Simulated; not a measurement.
# Cu2O (Cuprite): band gap by G0W0 on PBE, part 2 of 2

Aim: the quasiparticle gap of Cu2O (Cuprite), starting from PBE.

PBE, then G0W0 on it, plane waves, PAW. Known limits of the many-body steps: finite bands, screening cutoff and k mesh; no spin-orbit coupling in G0W0; d shells not analysed.

So far. Step 2 (The PBE band structure): Over mesh and path the gap is 0.534 eV, direct, at k = Γ.

The database entry behind the starting cell differs from later determinations by our own check (0.1 to 0.3 % short, probably kX units), so it need not match the best structure at ambient conditions.

In doubt: one-shot GW on d or f shells is unsure (step 3), so the values of those runs are not to be relied on; masses and optical values from hybrid runs of this build are listed as unsure (in some of the runs), which bears on the screening that GW takes from such a start.

## 3. The quasiparticle correction

G0W0 replaces the xc potential by a self-energy built once from the orbitals of the start. Levels are corrected in the window of bands that the input names, at points of the mesh.

This step: G0W0 on PBE, plane waves, PAW.

File input.yaml:

```yaml
crystal:
  lattice:
    - [4.26, 0.0, 0.0]
    - [0.0, 4.26, 0.0]
    - [0.0, 0.0, 4.26]
  atoms:
    - { symbol: Cu, position: [0.25, 0.25, 0.25] }
    - { symbol: Cu, position: [0.25, 0.75, 0.75] }
    - { symbol: Cu, position: [0.75, 0.75, 0.25] }
    - { symbol: Cu, position: [0.75, 0.25, 0.75] }
    - { symbol: O, position: [0.0, 0.0, 0.0] }
    - { symbol: O, position: [0.5, 0.5, 0.5] }
kpoints:
  mp_grid: { grid: [4, 4, 4] }
hamiltonian:
  xc: pbe
  pseudopotentials: { kind: paw, source: dft }
scf:
  occupations: { method: fixed }
gw:
  n_empty_bands: 1300
  ecut_chi: 380
  qp_bands: [v2, c2]
  qp_kpoints: band_edges
  screening: { model: contour_deformation }
```

Started as:

```console
> dft run input.yaml --threads 4 --pin off --max-ram 138240MiB --backend cuda --events-out ev --progress --plain --runs-dir out --devices 1 --max-vram 26GiB
```

Numbers of over 12 decimals in the logs are rounded to 6 here.

The program printed:

```text
GPUs: using 1 of 1 available (devices: 1).
[...]
GPU FFT provider: cuFFT
GPU libraries: cuBLAS 13.8.2, cuFFT 12.4.0, cuSOLVER 12.3.4
Crystal: 6 atoms, lattice volume = 77.309 Å³
Basis set: ecut = 930 eV, 4945 PW (Γ)
Bands: 53, of which v1, the nominal top of the filled ones, is band 44 counted from 1 (43 counted from 0)
Symmetry: 48 space group operations
[...]
k-points: 10 of 64
[...]
GPU buffer pool allocated for 110592 grid points (all kernels)
[...]
SCF iter   1: F=—  HF=-27633.073300 eV  |F-HF|=—  |Δ(HF+E_count)|=         —  Δρ=6.29e-2  dr2=1.67e0  ethr=3.10e-3  ⟨swp⟩=4.4  Hψ=1497  notcnv=0  defer=64
[...]
SCF iter   9: F=-27632.810003 eV  HF=-27632.810003 eV  |F-HF|=4.67e-9  |Δ(HF+E_count)|=   1.50e-7  Δρ=5.25e-6  dr2=2.03e-8  ethr=1.14e-10  ⟨swp⟩=8.3  Hψ=1745  notcnv=0
SCF 1 converged in 9 iterations: F = -27632.810003 eV  dr2 = 2.03e-8
[...]
NSCF: frozen V_eff on 10 k-points
the band table was solved once the SCF had ended and its energy, with any forces and stress, was formed, with the checks that follow a solve (2200 applications of the Hamiltonian). They found nothing against the state; the energy, forces and stress were not computed again (output.eigenvalues in the input reference)
[...]
G₀W₀ screening: q 1/10
[... further progress lines ...]
SCF converged after 9 iterations
Free energy (F): -27632.810003 eV
[...]
Internal energy: -27632.810003 eV  (E = F + TS)
E sigma→0 (E₀):  -27632.810003 eV
Fermi energy:    11.228621 eV
[...]
--- Band table (eV; the first three rows and the last of 10) ---
  k-point 0: bands = [... 40 lower, 9.6660, 11.2286, 11.2286, 11.2286, 11.7670, 12.4311, 12.4311, 19.1389, ... 5 higher]
  k-point 1: bands = [... 40 lower, 9.6768, 9.8583, 11.0792, 11.0792, 12.2899, 13.3501, 13.8052, 18.1910, ... 5 higher]
  k-point 2: bands = [... 40 lower, 10.0290, 10.0290, 10.8345, 10.8345, 13.4795, 13.4795, 15.4322, 15.4322, ... 5 higher]
  k-point 9: bands = [... 40 lower, 10.2488, 10.6575, 10.6575, 10.6575, 13.6430, 13.6430, 13.6430, 16.0973, ... 5 higher]
--- G₀W₀: contour deformation, 9 samples at zero and on the imaginary axis and 2 off it, 64 q-points, 1300 empty bands' worth ---
  eigenvalues of the whole cell's RPA ε∞ on this k-mesh (on a slab, of 1 + 4πα/V) = 11.2748, 11.2748, 11.2748; static W/v taken at q = 0 is 0.088693
  bands read: the sum over 1344 bands ends inside a degenerate multiplet in 1 slot, whose members it reads at an even weight; the widest, k=9: bands 1344 to 1346 (counted from 1) at 1/3 each
  gw.qp_kpoints: band_edges: 8 of 10 stored k-points solved, in 1 pass; an edge of the gap read off the rows below is read off those points alone
    valence top: of the k-points left out ik 4 came nearest to being solved in a further pass, in band 43 (counted from 1, as in the quasiparticle table): it holds the edge there only if its correction is more favourable than any solved in that band by at least 0.330 eV; those differ by 0.256 eV
    conduction bottom: of the k-points left out ik 4 came nearest to being solved in a further pass, in band 46 (counted from 1, as in the quasiparticle table): it holds the edge there only if its correction is more favourable than any solved in that band by at least 1.086 eV; those differ by 0.416 eV
    ik  band        ε_KS         Σx   Σc(E_QP)       V_xc       Z   E_QP_lin       E_QP  E_QP is
     0    43     11.2286   -41.0972     6.1871   -34.5151  0.6506    10.8270    10.8337  root
     0    44     11.2286   -41.0972     6.1871   -34.5151  0.6506    10.8270    10.8337  root
     0    45     11.7670   -31.1732    -1.6357   -33.2844  0.6652    12.2480    12.2424  root
     0    46     12.4311    -6.8822    -3.5454   -10.3014  0.7701    12.3052    12.3049  root
     1    43     11.0792   -40.8218     6.1696   -34.2686  0.6469    10.6891    10.6957  root
     1    44     11.0792   -40.8218     6.1696   -34.2686  0.6469    10.6891    10.6957  root
     1    45     12.2899   -28.3765    -2.1892   -30.9788  0.6747    12.7079    12.7030  root
     1    46     13.3501   -10.0645    -3.2649   -13.2515  0.7555    13.2723    13.2721  root
     2    43     10.8345   -40.2933     5.9998   -33.9486  0.6398    10.4839    10.4897  root
     2    44     10.8345   -40.2933     5.9998   -33.9486  0.6398    10.4839    10.4897  root
     2    45     13.4795   -24.0101    -2.9917   -27.2913  0.6767    13.7723    13.7689  root
     2    46     13.4795   -24.0101    -2.9917   -27.2913  0.6767    13.7723    13.7689  root
     3    43     10.6530   -40.3874     6.5678   -33.4175  0.6399    10.2429    10.2509  root
     3    44     10.9480   -40.4299     6.1310   -33.9236  0.6438    10.5662    10.5727  root
     3    45     12.6902   -26.2695    -2.4989   -29.1233  0.6805    13.0490    13.0451  root
     3    46     13.7540   -15.2282    -3.2050   -18.5019  0.7237    13.8228    13.8226  root
     5    43     10.5711   -40.4319     6.4458   -33.6119  0.6338    10.1890    10.1968  root
     5    44     10.5711   -40.4319     6.4458   -33.6119  0.6338    10.1890    10.1968  root
     5    45     13.1262   -17.5850    -3.0724   -20.8297  0.7231    13.2994    13.2985  root
     5    46     13.1262   -17.5850    -3.0724   -20.8297  0.7231    13.2994    13.2985  root
     6    43     10.3664   -41.0719     7.1752   -33.4729  0.6309     9.9324     9.9427  root
     6    44     10.7587   -41.6639     6.3360   -35.0019  0.6350    10.4277    10.4328  root
     6    45     13.0794   -24.4896    -2.7647   -27.5563  0.6832    13.3846    13.3814  root
     6    46     14.3632   -15.4886    -3.5190   -19.0850  0.7081    14.4409    14.4407  root
     8    43     10.3777   -43.3975     6.4054   -36.8050  0.6124    10.1886    10.1906  root
     8    44     10.6295   -40.9887     6.8842   -33.6695  0.6392    10.1841    10.1946  root
     8    45     12.9807   -11.6084    -3.5588   -15.2053  0.7470    13.0188    13.0188  root
     8    46     14.4980   -14.1968    -3.8225   -18.0886  0.7064    14.5675    14.5674  root
     9    43     10.6575   -41.5718     7.0596   -34.0696  0.6396    10.2042    10.2148  root
     9    44     10.6575   -41.5718     7.0596   -34.0696  0.6396    10.2042    10.2148  root
     9    45     13.6430    -9.1943    -3.9232   -13.1023  0.7465    13.6278    13.6278  root
     9    46     13.6430    -9.1943    -3.9232   -13.1023  0.7465    13.6278    13.6278  root
```

It took 70 s on 1 × NVIDIA H100 80GB HBM3 (shared by 3 runs) with 4 threads of AMD EPYC 7R13 (Zen 3), shared host; peak memory 6 GiB.

This step gave:

```
bands summed                                    : 1344
RPA ε∞ on this mesh (eigenvalues)               : 11.27, 11.27, 11.27
plane waves in the screening matrix             : 1309
q-points in the mesh                            : 64
G0W0 gap over the corrected points              : 1.409 eV
k of the valence top                            : 0, 0, 0
k of the conduction bottom                      : 0, 0, 0
starting gap on the mesh                        : 0.5384 eV
Z at the valence top                            : 0.6506
Z at the conduction bottom                      : 0.6652
least direct G0W0 gap over the corrected points : 1.409 eV
```

Over 8 of 10 irreducible mesh points the G0W0 gap is 1.409 eV, direct, at k = Γ. The PBE gap of this run on the mesh is 0.538 eV. The two states that bound the G0W0 gap lie that far apart at the start, so the correction of the gap is 1.409 − 0.538 = +0.871 eV. The start of this run differs from the step before in mesh (6×6×6 and 4×4×4), files (soft_2 PAW and hard PAW) and plane-wave cutoff (420 eV and 930 eV).

Labels follow the order of the start: v1 is the top filled band, c1 the lowest empty one; levels that stay degenerate share a row, the window can cut a multiplet, doubted levels are not marked in this list, bands outside the window were not corrected, and the list may be a part of the corrected levels. The levels before and after the correction (eV, zero at the valence-band top of each column):

```tsv
	conduction bottom	valence top
Kohn-Sham	0.54	0.00
G0W0	1.41	0.00
```

```tsv
	level	occupation	energy (eV)
Kohn-Sham	Γ v2-v1	2	0.000
Kohn-Sham	Γ c1	0	0.538
Kohn-Sham	Γ c2	0	1.202
G0W0	Γ v2-v1	2	0.000
G0W0	Γ c1	0	1.409
G0W0	Γ c2	0	1.471
```

The parts of the quasiparticle energy for the two states that bound the G0W0 gap, in eV on the run's own scale (QP = start + Σx + Σc − Vxc, with Σc at the quasiparticle energy):

```tsv
edge	k	band	start	Σx	Σc	Vxc	Z	QP
valence top	Γ	43	11.229	−41.097	6.187	−34.515	0.651	10.834
conduction bottom	Γ	45	11.767	−31.173	−1.636	−33.284	0.665	12.242
```

## 4. Side by side

Each gap is the least one over the points named; times are wall times on shared hosts, not benchmarks. A G0W0 time includes the run's own self-consistent start. Rows marked * are further runs, not shown as steps, whose inputs differ from the G0W0 step on the same start in the columns given; solver thresholds can differ too.

```tsv
level	mesh	files, cutoff	bands summed, screening	points	gap (eV)	valence top	conduction bottom	least direct gap (eV)	time
PBE	6×6×6	soft_2 PAW, 420 eV	-	mesh and path	0.534	Γ	Γ	0.534	7.8 s
G0W0@PBE*	4×4×4	hard PAW, 930 eV	246, 110 eV	8 of 10 irreducible mesh points	1.315	Γ	Γ	1.315	11 s
G0W0@PBE*	4×4×4	hard PAW, 930 eV	503, 190 eV	8 of 10 irreducible mesh points	1.339	Γ	Γ	1.339	22 s
G0W0@PBE*	4×4×4	hard PAW, 930 eV	822, 270 eV	8 of 10 irreducible mesh points	1.393	Γ	Γ	1.393	39 s
G0W0@PBE	4×4×4	hard PAW, 930 eV	1344, 380 eV	8 of 10 irreducible mesh points	1.409	Γ	Γ	1.409	70 s
G0W0@PBE*	6×6×6	hard PAW, 930 eV	246, 110 eV	14 of 20 irreducible mesh points	1.335	Γ	Γ	1.335	41 s
```

## 5. What came out

```
PBE gap over mesh and path                        : 0.534 eV, direct, at k = Γ
G0W0@PBE gap over 8 of 10 irreducible mesh points : 1.409 eV, direct, at k = Γ
GW settings                                       : 4×4×4 mesh, 1300 empty bands, screening to 380 eV, hard PAW files
known limits                                      : finite bands, screening cutoff and k mesh; no spin-orbit coupling in G0W0; d shells not analysed
```

What this shows: Over 8 of 10 irreducible mesh points the G0W0 gap is 1.409 eV, direct, at k = Γ. The PBE gap of this run on the mesh is 0.538 eV. The two states that bound the G0W0 gap lie that far apart at the start, so the correction of the gap is 1.409 − 0.538 = +0.871 eV. The valence state moves by 10.834 − 11.229 = −0.395 eV and the conduction state by 12.242 − 11.767 = +0.475 eV, on the run's own scale; with 246 bands the edge states move by −0.172 and −0.060 eV, so the split between the edges depends on the bands and cutoff. Both edges that PBE shows over mesh and path lie at k points where levels were corrected. Levels at other points were not corrected, so a lower G0W0 gap elsewhere in the zone is not ruled out. From 246 bands and 110 eV to 1344 bands and 380 eV the gap moves by 1.409 − 1.315 = +0.094 eV (rung by rung 1.315, 1.339, 1.393, 1.409 eV); bands and screening cutoff rise together, so their parts are not told apart. The states that bound the gap change along the series, so no limit is drawn and it is not known. With the 6×6×6 mesh in place of the 4×4×4 mesh and all else as in the G0W0@PBE row with 246 bands, the gap differs by 1.335 − 1.315 = +0.020 eV, and that of the start by 0.538 − 0.538 = +0.000 eV. G0W0 on other starts in this series, not shown as steps and not all at these settings: 1.887 eV on HSE06 (4×4×4, hard PAW, 503 bands, 190 eV) and 2.149 eV on PBE0 (4×4×4, hard PAW, 503 bands, 190 eV). The G0W0 runs are scalar-relativistic. One-shot GW is known to converge slowly in bands for compounds with shallow d shells. The cell holds Cu; the filling of the d shell and its place against the gap were not analysed here. G0W0@PBE runs of this series with other atomic data on the same mesh, not shown as steps, give 1.356 eV (all-electron, 2805 eV, 525 bands, screening to 190 eV; the table's row with the same empty bands and screening cutoff has 1.339 eV); where bands and cutoffs differ too, the part of the files is not isolated.

[Paths, hosts, dates, memory and timing lines, banners, echoed tables and standing remarks are left out of the program output.]

[Logs are printed without paths, hosts, clocks, repeated set-up lines and the standing remarks that a program may print on its own settings, such as how far it seeks lower states.]

[Runs of the session that timed out or met a known fault of the program may be left out.]

[Cells called generated may have been cut or substituted from an entry of the Crystallography Open Database or the Materials Project.]

[Hosts, paths, dates, database ids (printed as entryN), source tags and the programs' standing remarks are cut or masked in the printed files.]

[Where an RPA ε∞ is given, it is that of the G0W0 mesh and is not shown converged in it. Names of k-points follow the symmetry that the program found, which can be lower than the space group named. Band edges on a path are those of the sampled points; other points can move an edge, and change direct to indirect where valleys lie close.]

[Hybrid gaps are those of their k-mesh and are not shown converged in it.]
